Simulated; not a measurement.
Rows from a G0W0 calculation on TlGaSe2 (I4/mcm) (G0W0 on r2SCAN, plane waves, PAW; 4×4×4 mesh, 956 empty bands, screening to 160 eV), in eV. Spin-orbit coupling is left out.

| row | k | band | start | Σx | Σc at the solution | Vxc |
| --- | --- | --- | --- | --- | --- | --- |
| A | (-0.500, -0.500, -0.500) | c1 | 8.150 | -8.307 | -3.067 | -11.366 |
| B | (-0.500, -0.500, -0.500) | c2 | 10.561 | -10.490 | -4.044 | -14.857 |
| C | (-0.500, -0.500, -0.500) | v2 | 6.691 | -17.363 | 1.823 | -15.029 |
| D | (-0.500, -0.500, -0.500) | v1 | 7.336 | -17.662 | 1.055 | -16.066 |

Q: Work out each quasiparticle level and how far it moved.

The quasiparticle equation reads E = start + Σx + Σc(E) − Vxc.

| row | E (eV) | shift (eV) |
| --- | --- | --- |
| A | 8.142 | −0.008 |
| B | 10.884 | +0.323 |
| C | 6.179 | −0.511 |
| D | 6.796 | −0.540 |

The gap over the computed points goes from 0.81 eV to 1.35 eV.

Limits: not at the basis limit; no spin-orbit coupling.

Run time: 75 s on 1 × NVIDIA H100 80GB HBM3 (shared by up to 3 runs) with 3 threads of AMD EPYC 7R13 (Zen 3), shared host (G0W0, r2SCAN, TlGaSe2, 8 atoms, k-mesh 4×4×4, cutoff 500 eV, 956 empty bands, screening cutoff 160 eV, contour deformation).

[Runs of the session that timed out or met a known fault of the program may be left out.]

[Cells called generated may have been cut or substituted from an entry of the Crystallography Open Database or the Materials Project.]

[Hosts, paths, dates, database ids (printed as entryN), source tags and the programs' standing remarks are cut or masked in the printed files.]
